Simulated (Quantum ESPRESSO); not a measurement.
# Grüneisen parameters and expansion of AlP (F-43m)

Which modes of AlP drive its thermal expansion?

Experimental results on record:
- heat capacity C_P per formula unit 42 J/mol/K and bulk modulus 86 GPa near room temperature (given in “High-Throughput Prediction of Finite-Temperature Properties using the Quasi-Harmonic Approximation”, 2016, arXiv:1603.06924)

Main program and level: Quantum ESPRESSO 7.5; DFT LDA, scalar-relativistic, plane waves, PseudoDojo norm-conserving pseudopotentials.

The database entry behind the starting cell differs from later determinations by our own check (0.1 to 0.3 % short, probably kX units), so it need not match the best structure at ambient conditions.

## Step 1: The structure

Symmetry: F-43m, No. 216, cubic system. The conventional cell has a = 5.451 Å, b = 5.451 Å, c = 5.451 Å, α = 90.00°, β = 90.00°, γ = 90.00°. Nearest to Al lie 4 P at 2.36 Å. P has 4 Al at 2.36 Å nearest. Farther neighbours are not listed.

## Step 2: A first coarse run

A cheap single point shows whether the cell is a metal or an insulator and how far it is from rest; that sets the k-mesh and the occupations of what follows.

Contents of probe.in:

```
 &control
    calculation='scf',
    prefix='x',
    outdir='./tmp',
    pseudo_dir='./pseudo',
    tprnfor=.true.,
    tstress=.true.,
    verbosity='high',
 /
 &system
    ibrav=0,
    nat=2,
    ntyp=2,
    ecutwfc=48.0,
    occupations='smearing',
    smearing='gaussian',
    degauss=0.01,
 /
 &electrons
    conv_thr=1.0d-07,
    mixing_beta=0.7,
    electron_maxstep=100,
 /
ATOMIC_SPECIES
 Al     26.9815  Al.upf
 P      30.9738  P.upf
CELL_PARAMETERS angstrom
     0.000000000    2.725500000    2.725500000
     2.725500000    0.000000000    2.725500000
     2.725500000    2.725500000    0.000000000
ATOMIC_POSITIONS crystal
 Al     0.000000000   0.000000000   0.000000000
 P      0.250000000   0.250000000   0.250000000
K_POINTS automatic
 6 6 6 0 0 0
```

Run with:

```sh
$ OMP_NUM_THREADS=1 mpirun -n 8 pw.x -nk 8 -in probe.in > probe.out
```

The log of the run:

```text
Program PWSCF v.7.5

     This program is part of the open-source Quantum ESPRESSO suite
     for quantum simulation of materials; please cite
         "P. Giannozzi et al., J. Phys.:Condens. Matter 21 395502 (2009);
         "P. Giannozzi et al., J. Phys.:Condens. Matter 29 465901 (2017);
         "P. Giannozzi et al., J. Chem. Phys. 152 154105 (2020);
     in publications or presentations arising from this work. More details at

     Message from routine setup:
     using ibrav=0 with symmetry is DISCOURAGED, use correct ibrav instead

     G-vector sticks info
     --------------------
     sticks:   dense  smooth     PW     G-vecs:    dense   smooth      PW
     Sum         703     703    211                12339    12339    2085

     Using Slab Decomposition

     bravais-lattice index     =            0
     lattice parameter (alat)  =       7.2838  a.u.
     unit-cell volume          =     273.2531 (a.u.)^3
     number of atoms/cell      =            2
     number of atomic types    =            2
     number of electrons       =         8.00
     number of Kohn-Sham states=            8
     kinetic-energy cutoff     =      48.0000  Ry
     charge density cutoff     =     192.0000  Ry
     scf convergence threshold =      1.0E-07
     mixing beta               =       0.7000
     number of iterations used =            8  plain     mixing
     Exchange-correlation= SLA  PW   NOGX NOGC
                           (   1   4   0   0   0   0   0)

     celldm(1)=   7.283834  celldm(2)=   0.000000  celldm(3)=   0.000000
     celldm(4)=   0.000000  celldm(5)=   0.000000  celldm(6)=   0.000000

     crystal axes: (cart. coord. in units of alat)
               a(1) = (   0.000000   0.707107   0.707107 )
               a(2) = (   0.707107   0.000000   0.707107 )
               a(3) = (   0.707107   0.707107   0.000000 )

     reciprocal axes: (cart. coord. in units 2 pi/alat)
               b(1) = ( -0.707107  0.707107  0.707107 )
               b(2) = (  0.707107 -0.707107  0.707107 )
               b(3) = (  0.707107  0.707107 -0.707107 )

     PseudoPot. # 1 for Al read from file:
     ./pseudo/Al.upf
     Pseudo is Norm-conserving + core correction, Zval =  3.0
     Using radial grid of 1854 points,  6 beta functions with:
                l(1) =   0
                l(2) =   0
                l(3) =   1
                l(4) =   1
                l(5) =   2
                l(6) =   2

     PseudoPot. # 2 for P  read from file:
     ./pseudo/P.upf
     Pseudo is Norm-conserving + core correction, Zval =  5.0
     Using radial grid of 1298 points,  6 beta functions with:
                l(1) =   0
                l(2) =   0
                l(3) =   1
                l(4) =   1
                l(5) =   2
                l(6) =   2

     atomic species   valence    mass     pseudopotential
     Al                3.00    26.98150     Al( 1.00)
     P                 5.00    30.97380     P ( 1.00)

     24 Sym. Ops. (no inversion) found

                                    s                        frac. trans.

      isym =  1     identity

 cryst.   s( 1) = (     1          0          0      )
                  (     0          1          0      )
                  (     0          0          1      )

 cart.    s( 1) = (  1.0000000 -0.0000000  0.0000000 )
                  ( -0.0000000  1.0000000  0.0000000 )
                  ( -0.0000000  0.0000000  1.0000000 )

      isym =  2     180 deg rotation - cart. axis [0,0,1]

 cryst.   s( 2) = (     0          1         -1      )
                  (     1          0         -1      )
                  (     0          0         -1      )

 cart.    s( 2) = ( -1.0000000  0.0000000  0.0000000 )
                  (  0.0000000 -1.0000000  0.0000000 )
                  (  0.0000000 -0.0000000  1.0000000 )

      isym =  3     180 deg rotation - cart. axis [0,1,0]

 cryst.   s( 3) = (     0         -1          1      )
                  (     0         -1          0      )
                  (     1         -1          0      )

 cart.    s( 3) = ( -1.0000000 -0.0000000 -0.0000000 )
                  (  0.0000000  1.0000000 -0.0000000 )
                  (  0.0000000  0.0000000 -1.0000000 )

      isym =  4     180 deg rotation - cart. axis [1,0,0]

 cryst.   s( 4) = (    -1          0          0      )
                  (    -1          0          1      )
                  (    -1          1          0      )

 cart.    s( 4) = (  1.0000000  0.0000000 -0.0000000 )
                  ( -0.0000000 -1.0000000 -0.0000000 )
                  ( -0.0000000 -0.0000000 -1.0000000 )

      isym =  5     120 deg rotation - cart. axis [-1,-1,-1]

 cryst.   s( 5) = (     0          0          1      )
[...]
cart.    s( 5) = (  0.0000000  1.0000000 -0.0000000 )
[...]
isym =  6     120 deg rotation - cart. axis [-1,1,1]

 cryst.   s( 6) = (     1         -1          0      )
[...]
cart.    s( 6) = ( -0.0000000 -1.0000000 -0.0000000 )
[...]
isym =  7     120 deg rotation - cart. axis [1,1,-1]

 cryst.   s( 7) = (    -1          1          0      )
[...]
cart.    s( 7) = ( -0.0000000  1.0000000  0.0000000 )
[...]
isym =  8     120 deg rotation - cart. axis [1,-1,1]

 cryst.   s( 8) = (     0          0         -1      )
[...]
cart.    s( 8) = (  0.0000000 -1.0000000  0.0000000 )
[...]
isym =  9     120 deg rotation - cart. axis [1,1,1]

 cryst.   s( 9) = (     0          1          0      )
[...]
cart.    s( 9) = ( -0.0000000  0.0000000  1.0000000 )
[...]
isym = 10     120 deg rotation - cart. axis [-1,1,-1]

 cryst.   s(10) = (    -1          0          1      )
[...]
cart.    s(10) = (  0.0000000 -0.0000000  1.0000000 )
[...]
isym = 11     120 deg rotation - cart. axis [1,-1,-1]

 cryst.   s(11) = (     1          0         -1      )
[...]
cart.    s(11) = (  0.0000000  0.0000000 -1.0000000 )
[...]
isym = 12     120 deg rotation - cart. axis [-1,-1,1]

 cryst.   s(12) = (     0         -1          0      )
[...]
cart.    s(12) = ( -0.0000000 -0.0000000 -1.0000000 )
[...]
isym = 13     inv. 180 deg rotation - cart. axis [1,1,0]

 cryst.   s(13) = (     1          0         -1      )
[...]
cart.    s(13) = (  0.0000000 -1.0000000  0.0000000 )
[...]
occupation numbers
     1.0000   1.0000   1.0000   1.0000   0.0000   0.0000   0.0000   0.0000

          k = 0.1179 0.1179-0.1179 (  1525 PWs)   bands (ev):

    -6.3462   2.9828   4.6439   4.6439   8.3816   9.8057   9.8057  10.4313

     occupation numbers
     1.0000   1.0000   1.0000   1.0000   0.0000   0.0000   0.0000   0.0000

          k = 0.2357 0.2357-0.2357 (  1528 PWs)   bands (ev):

    -5.5464   0.4944   4.2689   4.2689   7.8048   9.8576   9.8576  12.6683

     occupation numbers
     1.0000   1.0000   1.0000   1.0000   0.0000   0.0000   0.0000   0.0000

          k =-0.3536-0.3536 0.3536 (  1538 PWs)   bands (ev):

    -4.9470  -0.7131   4.1184   4.1184   7.5642   9.6279   9.6279  12.9801

     occupation numbers
     1.0000   1.0000   1.0000   1.0000   0.0000   0.0000   0.0000   0.0000

          k = 0.2357 0.0000-0.0000 (  1511 PWs)   bands (ev):

    -6.2429   3.1604   4.1316   4.1316   8.3714   9.4480  10.6753  10.6753

     occupation numbers
     1.0000   1.0000   1.0000   1.0000   0.0000   0.0000   0.0000   0.0000

          k = 0.3536 0.1179-0.1179 (  1539 PWs)   bands (ev):

    -5.5950   1.2382   3.5283   3.6996   8.1754   9.7451  10.5649  11.2310

     occupation numbers
     1.0000   1.0000   1.0000   1.0000   0.0000   0.0000   0.0000   0.0000

          k =-0.2357-0.4714 0.4714 (  1547 PWs)   bands (ev):

    -4.8267  -0.3523   2.8522   3.6755   8.0915   9.8671  10.7492  12.1905

     occupation numbers
     1.0000   1.0000   1.0000   1.0000   0.0000   0.0000   0.0000   0.0000

          k =-0.1179-0.3536 0.3536 (  1526 PWs)   bands (ev):

    -5.0434   0.0499   2.6229   4.0573   8.5182   9.9003  10.4608  12.4956

     occupation numbers
     1.0000   1.0000   1.0000   1.0000   0.0000   0.0000   0.0000   0.0000

          k = 0.0000-0.2357 0.2357 (  1530 PWs)   bands (ev):

[...]
occupation numbers
[...]
k = 0.4714 0.0000-0.0000 (  1544 PWs)   bands (ev):

[...]
occupation numbers
[...]
k =-0.1179-0.5893 0.5893 (  1541 PWs)   bands (ev):

[...]
occupation numbers
[...]
k =-0.0000-0.4714 0.4714 (  1536 PWs)   bands (ev):

[...]
occupation numbers
[...]
k =-0.7071 0.0000 0.0000 (  1572 PWs)   bands (ev):

    -4.2738  -0.4821   2.7606   2.7606   6.3309   7.2253  15.8080  15.8082

     occupation numbers
     1.0000   1.0000   1.0000   1.0000   0.0000   0.0000   0.0000   0.0000

          k =-0.2357-0.4714 0.7071 (  1536 PWs)   bands (ev):

    -4.9118   0.4152   2.1676   3.2713   8.6424   9.6209  10.2852  13.0137

     occupation numbers
     1.0000   1.0000   1.0000   1.0000   0.0000   0.0000   0.0000   0.0000

          k =-0.1179-0.3536 0.5893 (  1544 PWs)   bands (ev):

    -4.4406  -0.1615   1.7069   2.8721   8.8412   9.7503  11.6824  12.4443

     occupation numbers
     1.0000   1.0000   1.0000   1.0000   0.0000   0.0000   0.0000   0.0000

          k =-0.7071 0.2357 0.0000 (  1536 PWs)   bands (ev):

    -4.2351  -0.2106   1.9315   2.1733   8.0988   9.0942  12.4386  12.7899

     occupation numbers
     1.0000   1.0000   1.0000   1.0000   0.0000   0.0000   0.0000   0.0000

     the Fermi energy is     5.7584 ev

!    total energy              =     -18.72366792 Ry
     estimated scf accuracy    <          8.6E-10 Ry
     smearing contrib. (-TS)   =      -0.00000000 Ry
     internal energy E=F+TS    =     -18.72366792 Ry

     The total energy is F=E-TS. E is the sum of the following terms:
     one-electron contribution =       3.26356066 Ry
     hartree contribution      =       1.82825574 Ry
     xc contribution           =      -6.34677376 Ry
     ewald contribution        =     -17.46871055 Ry

     convergence has been achieved in   6 iterations

     Forces acting on atoms (cartesian axes, Ry/au):

     atom    1 type  1   force =    -0.00000000    0.00000000    0.00000000
     atom    2 type  2   force =     0.00000000   -0.00000000   -0.00000000
     The non-local contrib.  to forces
     atom    1 type  1   force =     0.00000000   -0.00000000    0.00000000
     atom    2 type  2   force =     0.00000000   -0.00000000    0.00000000
     The ionic contribution  to forces
     atom    1 type  1   force =     0.00000000    0.00000000    0.00000000
     atom    2 type  2   force =    -0.00000000    0.00000000   -0.00000000
     The local contribution  to forces
     atom    1 type  1   force =    -0.00000000    0.00000000    0.00000000
     atom    2 type  2   force =     0.00000000    0.00000000    0.00000000
     The core correction contribution to forces
     atom    1 type  1   force =    -0.00000000   -0.00000000    0.00000000
     atom    2 type  2   force =    -0.00000000   -0.00000000    0.00000000
     The Hubbard contrib.    to forces
     atom    1 type  1   force =     0.00000000    0.00000000    0.00000000
     atom    2 type  2   force =     0.00000000    0.00000000    0.00000000
     The SCF correction term to forces
     atom    1 type  1   force =    -0.00000000    0.00000000    0.00000000
     atom    2 type  2   force =    -0.00000000    0.00000000    0.00000000

     Total force =     0.000000     Total SCF correction =     0.000000

     Computing stress (Cartesian axis) and pressure

          total   stress  (Ry/bohr**3)                   (kbar)     P=      -11.40
  -0.00007748   0.00000000   0.00000000          -11.40        0.00        0.00
   0.00000000  -0.00007748   0.00000000            0.00      -11.40        0.00
   0.00000000   0.00000000  -0.00007748            0.00        0.00      -11.40

     kinetic stress (kbar)   2443.72     -0.00     -0.00
                               -0.00   2443.72     -0.00
                               -0.00     -0.00   2443.72

     local   stress (kbar)   -916.66      0.00      0.00
                                0.00   -916.66      0.00
                                0.00      0.00   -916.66

     nonloc. stress (kbar)   2227.72     -0.00      0.00
                               -0.00   2227.72      0.00
                                0.00      0.00   2227.72

     hartree stress (kbar)    328.08      0.00     -0.00
                                0.00    328.08     -0.00
                               -0.00     -0.00    328.08

     exc-cor stress (kbar)   -177.38      0.00      0.00
                                0.00   -177.38      0.00
                                0.00      0.00   -177.38

     corecor stress (kbar)   -782.12     -0.00      0.00
                               -0.00   -782.12      0.00
                                0.00      0.00   -782.12

     ewald   stress (kbar)  -3134.74      0.00      0.00
                                0.00  -3134.74      0.00
                                0.00      0.00  -3134.74

     hubbard stress (kbar)      0.00      0.00      0.00
                                0.00      0.00      0.00
                                0.00      0.00      0.00

     DFT-D   stress (kbar)      0.00      0.00      0.00
[...]
XDM     stress (kbar)      0.00      0.00      0.00
[...]
dft-nl  stress (kbar)      0.00      0.00      0.00
                                0.00      0.00      0.00
                                0.00      0.00      0.00

     TS-vdW  stress (kbar)      0.00      0.00      0.00
                                0.00      0.00      0.00
                                0.00      0.00      0.00

     MDB     stress (kbar)      0.00      0.00      0.00
                                0.00      0.00      0.00
                                0.00      0.00      0.00

     3D-RISM stress (kbar)      0.00      0.00      0.00
                                0.00      0.00      0.00
                                0.00      0.00      0.00

     Writing all to output data dir ./tmp/x.save/ :
     XML data file, charge density, pseudopotentials, collected wavefunctions

   JOB DONE.
```

It took 1.3 s on 8 MPI ranks of Arm Neoverse V1, shared host.

This step gave:

* volume per atom: 20.25 Å³
* pressure: -1.140 GPa
* gap on the k-mesh: 1.441 eV

The start is under -1.1 GPa at this level and looks like an insulator or semiconductor on this mesh.

[end of part 1 of 8]

[Logs are printed without paths, hosts, clocks, repeated set-up lines and the standing remarks that a program may print on its own settings, such as how far it seeks lower states.]

[Hosts, paths, dates, database ids (printed as entryN), source tags and the programs' standing remarks are cut or masked in the printed files.]

[A step with changed settings may run another functional than the one named; its input shows which.]

[Of the runs on displaced cells, only some may be shown.]
